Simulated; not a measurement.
**F_i (void) in ZnO (P6_3mc), charge −1**

Wanted: the geometry of F_i (void) at charge −1 in ZnO (P6_3mc), and the states that it brings. We take a cell of 72 host atoms with 1 F put in.

Main program and level: unnamed code; plane-wave PAW DFT, r2SCAN; relaxation and single points of a defect supercell at fixed charge in a uniform background.

## 1. The starting structure

The cell holds 73 atoms: 36 Zn, 36 O and 1 F. Cell: a = 9.705 Å, b = 9.705 Å, c = 10.424 Å, α = 90.0°, β = 90.0°, γ = 120.0°. It derives from ZnO (space group P6_3mc). Nearest the centre at fractional (0.667, 0.667, 0.095): F73 at 0.00 Å, O68 at 2.11 Å, O60 at 2.11 Å, Zn66 at 2.11 Å, O36 at 2.11 Å, Zn58 at 2.11 Å, Zn34 at 2.11 Å, Zn65 at 2.47 Å. The cell carries charge −1.

Structure file:

```xyz
73
Lattice="9.7047 0.0000 0.0000 -4.8523 8.4045 0.0000 0.0000 0.0000 10.4244" Properties=species:S:1:pos:R:3 pbc="T T T"
Zn    1.6174    0.9338    2.6083
Zn    0.0000    1.8677    0.0022
O     1.6174    0.9338    4.5862
O     0.0000    1.8677    1.9801
Zn    1.6174    0.9338    7.8205
Zn    0.0000    1.8677    5.2144
O     1.6174    0.9338    9.7984
O     0.0000    1.8677    7.1923
Zn    0.0000    3.7353    2.6083
Zn   -1.6174    4.6692    0.0022
O     0.0000    3.7353    4.5862
O    -1.6174    4.6692    1.9801
Zn    0.0000    3.7353    7.8205
Zn   -1.6174    4.6692    5.2144
O     0.0000    3.7353    9.7984
O    -1.6174    4.6692    7.1923
Zn   -1.6174    6.5368    2.6083
Zn   -3.2349    7.4707    0.0022
O    -1.6174    6.5368    4.5862
O    -3.2349    7.4707    1.9801
Zn   -1.6174    6.5368    7.8205
Zn   -3.2349    7.4707    5.2144
O    -1.6174    6.5368    9.7984
O    -3.2349    7.4707    7.1923
Zn    4.8523    0.9338    2.6083
Zn    3.2349    1.8677    0.0022
O     4.8523    0.9338    4.5862
O     3.2349    1.8677    1.9801
Zn    4.8523    0.9338    7.8205
Zn    3.2349    1.8677    5.2144
O     4.8523    0.9338    9.7984
O     3.2349    1.8677    7.1923
Zn    3.2349    3.7353    2.6083
Zn    1.6174    4.6692    0.0022
O     3.2349    3.7353    4.5862
O     1.6174    4.6692    1.9801
Zn    3.2349    3.7353    7.8205
Zn    1.6174    4.6692    5.2144
O     3.2349    3.7353    9.7984
O     1.6174    4.6692    7.1923
Zn    1.6174    6.5368    2.6083
Zn    0.0000    7.4707    0.0022
O     1.6174    6.5368    4.5862
O     0.0000    7.4707    1.9801
Zn    1.6174    6.5368    7.8205
Zn    0.0000    7.4707    5.2144
O     1.6174    6.5368    9.7984
O     0.0000    7.4707    7.1923
Zn    8.0872    0.9338    2.6083
Zn    6.4698    1.8677    0.0022
O     8.0872    0.9338    4.5862
O     6.4698    1.8677    1.9801
Zn    8.0872    0.9338    7.8205
Zn    6.4698    1.8677    5.2144
O     8.0872    0.9338    9.7984
O     6.4698    1.8677    7.1923
Zn    6.4698    3.7353    2.6083
Zn    4.8523    4.6692    0.0022
O     6.4698    3.7353    4.5862
O     4.8523    4.6692    1.9801
Zn    6.4698    3.7353    7.8205
Zn    4.8523    4.6692    5.2144
O     6.4698    3.7353    9.7984
O     4.8523    4.6692    7.1923
Zn    4.8523    6.5368    2.6083
Zn    3.2349    7.4707    0.0022
O     4.8523    6.5368    4.5862
O     3.2349    7.4707    1.9801
Zn    4.8523    6.5368    7.8205
Zn    3.2349    7.4707    5.2144
O     4.8523    6.5368    9.7984
O     3.2349    7.4707    7.1923
F     3.2349    5.6030    0.9911
```

Screening for the image-charge correction: ε∞ = (5.30, 5.30, 5.34), ε0 = (10.07, 10.07, 10.93), from a response run on this crystal (DFPT, PBEsol) at that run's own cell.

The cell's shortest repeat is 9.7 Å.

## 2. Relaxation, r2SCAN

Each atom starts 0.05 Å or so off its site in a random direction: a symmetric start keeps its symmetry, and would miss off-centre moves and Jahn–Teller distortions. Forces are taken at one point at (¼, ¼, ¼). The cell holds 1 electron more than the neutral one, with a uniform background that keeps it neutral on the whole.

qm1.relax/input.yaml reads:

```yaml
crystal:
  lattice:
    - [3.23489549, 0.0, 0.0]
    - [-1.61744775, 2.80150168, 0.0]
    - [0.0, 0.0, 5.2122085]
  atoms:
    - { symbol: Zn, position: [0.66666667, 0.33333333, 0.50041752] }
    - { symbol: Zn, position: [0.33333333, 0.66666667, 0.00041752] }
    - { symbol: O, position: [0.66666667, 0.33333333, 0.87989248] }
    - { symbol: O, position: [0.33333333, 0.66666667, 0.37989248] }
  supercell: [3, 3, 2]
  defects:
    - { interstitial: { symbol: F, position: [0.666667, 0.666667, 0.095078] } }
total_charge: -1
basis:
  ecutwfc: 500
  xc_grid: 2
hamiltonian:
  xc: r2scan
  pseudopotentials: { kind: paw, paw: { folder: soft_1 } }
kpoints:
  mp_grid: { grid: [1, 1, 1], shift: [0.25, 0.25, 0.25] }
scf:
  occupations: { method: fixed }
  max_iter: 60
output:
  forces: true
  charged_corrections: { epsilon: [5.3, 5.3, 5.34], static_epsilon: [10.07, 10.07, 10.93] }
relax:
  f_tol: 0.02
  max_steps: 80
  random_displacement: { amplitude: 0.05, seed: 868 }
checkpoint:
  write: "../qm1.relax.run"
  compress: false
  write_wavefunctions: true
  write_every: 100000
```

Started as:

```sh
$ dft run input.yaml --threads 4 --pin off --max-ram 15073MiB --backend cpu --events-out ev --progress --plain --runs-dir out
```

Numbers of over 12 decimals in the logs are rounded to 6 here.

What it wrote:

```text
[... repeated set-up lines and file paths are left out, and long positions are rounded to six places ...]
Engine: dft, aarch64-unknown-linux-gnu
Pseudopotentials: kind: paw
Pseudopotential: Zn, paw, valence charge 12, recommended cutoff 500 eV (meta_gga), soft_1/Zn.paw
Pseudopotential: O, paw, valence charge 6, recommended cutoff 500 eV (meta_gga), soft_1/O.paw
Pseudopotential: F, paw, valence charge 7, recommended cutoff 500 eV (meta_gga), soft_1/F.paw
Functional definition: r2SCAN
  parameter k0 = 0.174
  parameter k1 = 0.065
  parameter a1 = 4.9479
  exchange = r2scan_x(k0 = k0, k1 = k1, a1 = a1)
  correlation = r2scan_c
Crystal: 73 atoms, lattice volume = 850.248 Å³
Basis set: ecut = 500 eV, 21561 PW (Γ), exchange–correlation on 144×144×160 points (8 copies of the dense FFT grid, shifted against one another)
Bands: 401, of which v1, the nominal top of the filled ones, is band 328 counted from 1 (327 counted from 0)
Symmetry: 1 space group operations
k-points: 1
Non-local potential: Zn, projectors of the file, l = 0: 2, l = 1: 2, l = 2: 3, l = 3: 1
Non-local potential: O, projectors of the file, l = 0: 2, l = 1: 2, l = 2: 1
Non-local potential: F, projectors of the file, l = 0: 2, l = 1: 2, l = 2: 1
PAW form: soft (Blöchl's): semilocal exchange-correlation on the pseudo side does not see the compensation charge
PAW frozen core: Zn, regenerated for the run's functional (the file was generated under x = pbe(κ = 0.804, μ = 0.219515), c = pbe(β = 0.066725))
PAW frozen core: O, regenerated for the run's functional (the file was generated under x = pbe(κ = 0.804, μ = 0.219515), c = pbe(β = 0.066725))
PAW frozen core: F, regenerated for the run's functional (the file was generated under x = pbe(κ = 0.804, μ = 0.219515), c = pbe(β = 0.066725))
PAW one-centre angular grid: Zn, 590 points (default); XC on 160 Gauss nodes
PAW one-centre angular grid: O, 302 points (default); XC on 160 Gauss nodes
PAW one-centre angular grid: F, 302 points (default); XC on 160 Gauss nodes
Initial density: superposition of atomic densities (chi_scale 0.1, normalization cell, long waves kept (reshape's long-wave potential 0.74 eV rms))
Initial wavefunctions: pseudopotential atomic-orbital guess
Functional: x = r2scan, c = r2scan; τ floored in thin density (d = 2e-4 eV/Å³)
SCF iter   1: F=—  HF=-141051.809566 eV  |F-HF|=—  |Δ(HF+E_count)|=         —  Δρ=1.88e-1  dr2=4.02e2  dr2_τ=8.24e0  ethr=3.10e-3  ⟨swp⟩=5.0  Hψ=1794  notcnv=0  defer=71
preconditioner: auto → Resta (q_TF=auto, 2.613 Å⁻¹)  ε∞=5.8  [insulator: Δε(μ)=0.186 eV  Ē_g=14.882 eV  n_scr=242 (ndim 8)  ℏωp=32.6 eV  f_vac=0.000  ε∞_Penn≈5.8]
SCF iter   2: F=—  HF=-141035.336719 eV  |F-HF|=—  |Δ(HF+E_count)|=    1.65e1  Δρ=1.07e-1  dr2=6.09e1  dr2_τ=8.75e0  ethr=3.10e-3  ⟨swp⟩=3.0  Hψ=1105  notcnv=0  defer=69
SCF iter   3: F=—  HF=-141020.223232 eV  |F-HF|=—  |Δ(HF+E_count)|=    1.51e1  Δρ=5.33e-2  dr2=1.98e1  dr2_τ=6.24e-1  ethr=3.10e-3  ⟨swp⟩=3.0  Hψ=812  notcnv=0  defer=69
SCF iter   4: F=—  HF=-141015.690522 eV  |F-HF|=—  |Δ(HF+E_count)|=    4.53e0  Δρ=2.18e-2  dr2=1.78e0  dr2_τ=1.52e-1  ethr=3.02e-3  ⟨swp⟩=4.0  Hψ=1108  notcnv=0  defer=71
SCF iter   5: F=—  HF=-141015.494660 eV  |F-HF|=—  |Δ(HF+E_count)|=   1.96e-1  Δρ=7.20e-3  dr2=5.12e-1  dr2_τ=2.01e-2  ethr=2.72e-4  ⟨swp⟩=3.0  Hψ=772  notcnv=0  defer=70
SCF iter   6: F=—  HF=-141015.462397 eV  |F-HF|=—  |Δ(HF+E_count)|=   3.23e-2  Δρ=4.07e-3  dr2=2.07e-1  dr2_τ=3.69e-3  ethr=7.81e-5  ⟨swp⟩=2.0  Hψ=583  notcnv=0  defer=71
SCF iter   7: F=—  HF=-141015.440653 eV  |F-HF|=—  |Δ(HF+E_count)|=   2.17e-2  Δρ=2.25e-3  dr2=6.08e-2  dr2_τ=2.26e-3  ethr=3.15e-5  ⟨swp⟩=2.0  Hψ=664  notcnv=0  defer=71
SCF iter   8: F=—  HF=-141015.429700 eV  |F-HF|=—  |Δ(HF+E_count)|=   1.10e-2  Δρ=1.08e-3  dr2=1.86e-2  dr2_τ=3.42e-4  ethr=9.27e-6  ⟨swp⟩=2.0  Hψ=768  notcnv=0  defer=71
SCF iter   9: F=—  HF=-141015.426554 eV  |F-HF|=—  |Δ(HF+E_count)|=   3.15e-3  Δρ=7.04e-4  dr2=6.93e-3  dr2_τ=1.64e-4  ethr=2.84e-6  ⟨swp⟩=2.0  Hψ=663  notcnv=0  defer=71
SCF iter  10: F=—  HF=-141015.425419 eV  |F-HF|=—  |Δ(HF+E_count)|=   1.13e-3  Δρ=2.03e-4  dr2=2.51e-4  dr2_τ=1.91e-5  ethr=1.06e-6  ⟨swp⟩=3.0  Hψ=667  notcnv=0  defer=71
SCF iter  11: F=—  HF=-141015.425331 eV  |F-HF|=—  |Δ(HF+E_count)|=   8.79e-5  Δρ=5.97e-5  dr2=1.90e-5  dr2_τ=9.36e-7  ethr=3.83e-8  ⟨swp⟩=2.0  Hψ=655  notcnv=0  defer=71
SCF iter  12: F=-141015.425329 eV  HF=-141015.425336 eV  |F-HF|=7.21e-6  |Δ(HF+E_count)|=   4.70e-6  Δρ=3.29e-5  dr2=7.67e-6  dr2_τ=5.02e-7  ethr=1.52e-9  ⟨swp⟩=4.0  Hψ=1339  notcnv=0
SCF 1 converged in 12 iterations: F = -141015.425329 eV  dr2 = 7.67e-6
  greatest PAW one-centre occupation: 0.990 electrons in one spin orbital (limit 2), on the Zn atom at site 57 (counted from 0), in its partial waves of l = 2
relax step   1: F+E_penalty+E_count = -141015.42532871 eV  Δ(F+E_penalty+E_count) = +0.000e0 eV  max|allowed force component| = 3.734e0 eV/Å  Δτ_max = 0.0000 Å  (12 SCF iters, dr2 threshold 1.00e-5 eV, accepted)
[... the SCF cycles and remarks between the steps are left out from here to the last step ...]
relax step   2: F+E_penalty+E_count = -141017.25587024 eV  Δ(F+E_penalty+E_count) = -1.831e0 eV  max|allowed force component| = 1.363e0 eV/Å  Δτ_max = 0.1457 Å  (7 SCF iters, dr2 threshold 1.00e-4 eV, accepted)
relax step   3: F+E_penalty+E_count = -141017.89330529 eV  Δ(F+E_penalty+E_count) = -6.374e-1 eV  max|allowed force component| = 2.471e-1 eV/Å  Δτ_max = 0.0897 Å  (7 SCF iters, dr2 threshold 1.00e-4 eV, accepted)
relax step   4: F+E_penalty+E_count = -141017.91646219 eV  Δ(F+E_penalty+E_count) = -2.316e-2 eV  max|allowed force component| = 4.986e-2 eV/Å  Δτ_max = 0.0509 Å  (7 SCF iters, dr2 threshold 3.82e-6 eV, accepted)
SCF iter   1: F=—  HF=-141017.914644 eV  |F-HF|=—  |Δ(HF+E_count)|=         —  Δρ=6.30e-4  dr2=1.62e-3  dr2_τ=1.06e-2  ethr=2.69e-6  ⟨swp⟩=5.0  Hψ=910  notcnv=0  defer=71
SCF iter   2: F=—  HF=-141017.916493 eV  |F-HF|=—  |Δ(HF+E_count)|=   1.85e-3  Δρ=3.27e-4  dr2=3.86e-4  dr2_τ=1.41e-5  ethr=2.46e-7  ⟨swp⟩=2.0  Hψ=768  notcnv=0  defer=71
SCF iter   3: F=—  HF=-141017.916471 eV  |F-HF|=—  |Δ(HF+E_count)|=   2.20e-5  Δρ=8.29e-5  dr2=4.59e-5  dr2_τ=4.90e-6  ethr=5.89e-8  ⟨swp⟩=2.0  Hψ=660  notcnv=0  defer=67
SCF iter   4: F=—  HF=-141017.917188 eV  |F-HF|=—  |Δ(HF+E_count)|=   7.17e-4  Δρ=2.80e-5  dr2=5.82e-6  dr2_τ=5.62e-7  ethr=6.99e-9  ⟨swp⟩=2.0  Hψ=653  notcnv=0  defer=67
SCF iter   5: F=—  HF=-141017.917188 eV  |F-HF|=—  |Δ(HF+E_count)|=   1.28e-7  Δρ=1.09e-5  dr2=1.41e-6  dr2_τ=3.61e-8  ethr=8.87e-10  ⟨swp⟩=2.0  Hψ=631  notcnv=0  defer=67
SCF iter   6: F=—  HF=-141017.917188 eV  |F-HF|=—  |Δ(HF+E_count)|=   8.44e-9  Δρ=7.73e-6  dr2=4.44e-7  dr2_τ=2.17e-8  ethr=2.15e-10  ⟨swp⟩=2.0  Hψ=631  notcnv=0  defer=67
SCF iter   7: F=-141017.917188 eV  HF=-141017.917188 eV  |F-HF|=4.07e-10  |Δ(HF+E_count)|=   1.32e-7  Δρ=1.81e-6  dr2=2.25e-8  dr2_τ=1.27e-9  ethr=1.52e-11  ⟨swp⟩=2.0  Hψ=1364  notcnv=0
SCF 5 converged in 7 iterations: F = -141017.917188 eV  dr2 = 2.25e-8
relax step   5: F+E_penalty+E_count = -141017.91718770 eV  Δ(F+E_penalty+E_count) = -7.255e-4 eV  max|allowed force component| = 1.073e-2 eV/Å  Δτ_max = 0.0061 Å  (7 SCF iters, accepted)
NSCF: frozen V_eff on 1 k-points
the band table was solved once a step of the walk had ended and its energy, with any forces and stress, was formed, with the checks that follow a solve (1578 applications of the Hamiltonian). They found nothing against the state; [...]
iter 1 solved again at ethr=3.41e-12 eV; its pass at ethr=3.10e-3 eV (dr2=2.24e-8 eV) is discarded
SCF iter   1: F=—  HF=-141017.917188 eV  |F-HF|=—  |Δ(HF+E_count)|=         —  Δρ=1.81e-6  dr2=2.24e-8  dr2_τ=1.27e-9  ethr=3.41e-12  ⟨swp⟩=3.0  Hψ=1444  notcnv=0
SCF iter   2: F=-141017.917188 eV  HF=-141017.917188 eV  |F-HF|=6.98e-10  |Δ(HF+E_count)|=   4.48e-9  Δρ=1.08e-6  dr2=1.06e-8  dr2_τ=3.62e-10  ethr=3.41e-12  ⟨swp⟩=3.0  Hψ=905  notcnv=0
SCF 6 converged in 2 iterations: F = -141017.917188 eV  dr2 = 1.06e-8
NSCF: frozen V_eff on 1 k-points
the band table was solved once a step of the walk had ended and its energy, with any forces and stress, was formed, with the checks that follow a solve (1132 applications of the Hamiltonian). They found nothing against the state; [...]
SCF converged after 2 iterations
Free energy (F): -141017.917188 eV
Harris-Foulkes:  -141017.917188 eV  (|F-HF|=6.98e-10)
Internal energy: -141017.917188 eV  (E = F + TS)
E sigma→0 (E₀):  -141017.917188 eV
Fermi energy:    6.836459 eV
--- Per-component energies (eV) ---
  E_band       = 902.872816
  E_kinetic    = 11560.760643
  E_local      = -80450.313387  (includes V_loc(G=0)·N_el)
  E_nonlocal   = 31915.098286
  E_hartree    = 30357.383378
  E_xc         = -5132.738117
  E_vxc        = -5613.495111  (∫ρ·V_xc dr)
  E_paw        = -75222.050247  (= ΣΔE_a)
  E_vpaw       = -17555.496622  (= ΣTr[D̂ρ^β])
  E_aug_tail   = 0.012067  (compensation charges beyond the density's cutoff)
  E_vtau       = 331.540330  (kinetic-family band-sum trace: ∫τ·v_τ [+ j·A + Jᵃ·Aᵃ] dr)
  E_ewald      = -54038.314331
  E_core_change = -7.755479  (= ΣΔE_core)
  E_smearing   = -0.000000  (= −TS)
  E_closure    = 0.000000  (closes the sum)
  E_deformation_potential = -14.234917  (in the stress; not in F)
  Σ components = -141017.917188   (vs F -141017.917188, Δ=0.00e0)
--- Forces (eV/Å), atoms counted from 1 ---
  atom   1  Zn     0.00099924     0.00012940     0.00513383
  atom   2  Zn    -0.00204193    -0.00357292     0.00203715
  [... 30 atoms left out ...]
  atom  33  Zn     0.00368521     0.00564821     0.00765580
  atom  34  Zn     0.00389122     0.00001991     0.00358739
  [... 1 atom left out ...]
  atom  36  O     -0.00150461    -0.00024864    -0.00803204
  [... 4 atoms left out ...]
  atom  41  Zn     0.00114086     0.00442108     0.00677079
  [... 16 atoms left out ...]
  atom  58  Zn    -0.00104704    -0.00097661     0.00604241
  [... 1 atom left out ...]
  atom  60  O     -0.00178635     0.00093815    -0.01077565
  [... 4 atoms left out ...]
  atom  65  Zn    -0.00034790     0.00146080     0.00587215
  atom  66  Zn    -0.00079542    -0.00756164     0.00736927
  [... 1 atom left out ...]
  atom  68  O      0.00142132    -0.00370558    -0.00914754
  [... 4 atoms left out ...]
  atom  73  F     -0.00013341     0.00179696    -0.00260620
  max |Σ_I F_I| component: 3.23e-3 eV/Å
--- Charged-cell corrections in eV (Makov–Payne, q = -1.000 e, ε = [10.070, 10.070, 10.930]) ---
  F (periodic)     = -141017.917188  (uncorrected; the corrections below are reported, never added to it)
  E_corr1          = +0.209311  (monopole, q²α_M/2ε̄L, of the cell on which ε is isotropic)
  F Makov-Payne    = -141017.707876  (F + E_corr1; no measured alignment; for a localised charge, not one spread in a band: unchecked)
  no potential alignment in this run, which stands beside a crystal: run the host's input off dft write-host-input, and read the two finished runs by dft place-levels (neither reads a slab, a wire or a sheet, whose cell leaves a vacuum)
--- Band table (eV) ---
  k-point 0: bands = ["-16.8511", "-12.0502", "-11.9415", "-11.8829", [... 393 left out ...] "17.8536", "17.9244", "18.0139", "18.1823"]
--- Relaxed structure (5 steps of the walk, 5 accepted, 0 SCFs on fresh bases) ---
  F+E_penalty+E_count = -141017.91718770 eV   max|allowed force component| = 1.073e-2 eV/Å
  atoms:
    - { symbol: Zn, position: [0.221840, 0.111176, 0.248729] }
    - { symbol: Zn, position: [0.110731, 0.222712, 0.001095] }
    [... 30 atoms left out ...]
    - { symbol: Zn, position: [0.558298, 0.450031, 0.245781] }
    - { symbol: Zn, position: [0.446991, 0.557299, 0.001332] }
    [... 1 atom left out ...]
    - { symbol: O, position: [0.427767, 0.547110, 0.201417] }
    [... 4 atoms left out ...]
    - { symbol: Zn, position: [0.558309, 0.774721, 0.246031] }
    [... 16 atoms left out ...]
    - { symbol: Zn, position: [0.776072, 0.557267, 0.000927] }
    [... 1 atom left out ...]
    - { symbol: O, position: [0.785815, 0.547322, 0.201095] }
    [... 4 atoms left out ...]
    - { symbol: Zn, position: [0.882882, 0.774746, 0.245854] }
    - { symbol: Zn, position: [0.776051, 0.886379, 0.001329] }
    [... 1 atom left out ...]
    - { symbol: O, position: [0.785966, 0.905450, 0.201471] }
    [... 4 atoms left out ...]
    - { symbol: F, position: [0.666406, 0.666871, 0.079550] }
```

Run time: 3.3 min. Hardware: 4 threads of Arm Neoverse V2, shared host; peak memory 2.9 GiB; 13 min of CPU time.

Step by step:

```tsv
step	energy less that of the first step (eV)	largest force component (eV/Å)
1	0.0000	3.7336
2	-1.8305	1.3627
3	-2.4680	0.2471
4	-2.4911	0.0499
5	-2.4919	0.0107
```

The atoms that moved most (Å, from the sites as typed, ahead of the random displacement, the mean shift of all atoms taken out):

```tsv
atom	dx	dy	dz	length
O68	0.002	0.139	0.119	0.183
O36	-0.118	-0.072	0.119	0.182
O60	0.120	-0.070	0.115	0.181
F73	-0.001	0.001	-0.163	0.163
O71	0.077	0.047	-0.099	0.134
O39	-0.001	-0.090	-0.099	0.133
O47	-0.079	0.047	-0.096	0.133
Zn49	0.002	0.075	0.071	0.103
```

The largest force component ends at 0.0107 eV/Å, within the tolerance of 0.02 eV/Å. The energy fell by 2.49 eV, counted from the randomly displaced start.

Neighbours of F73 at the end:

```tsv
atom	distance (Å)
Zn34	2.016
Zn58	2.017
Zn66	2.017
O68	2.374
O36	2.374
O60	2.375
O47	2.498
O71	2.499
O39	2.499
Zn41	2.511
Zn65	2.513
Zn33	2.515
```

[end of part 1 of 2]

[Logs are printed without paths, hosts, clocks, repeated set-up lines and the standing remarks that a program may print on its own settings, such as how far it seeks lower states.]

[Hosts, paths, dates, database ids (printed as entryN), source tags and the programs' standing remarks are cut or masked in the printed files.]

[A defect's name tells the site on which it was built; relaxed atoms can leave that site.]

[For some hosts the program warned that the k-mesh of the response run may be too coarse for force constants and the static dielectric constant; such warnings are not shown here.]
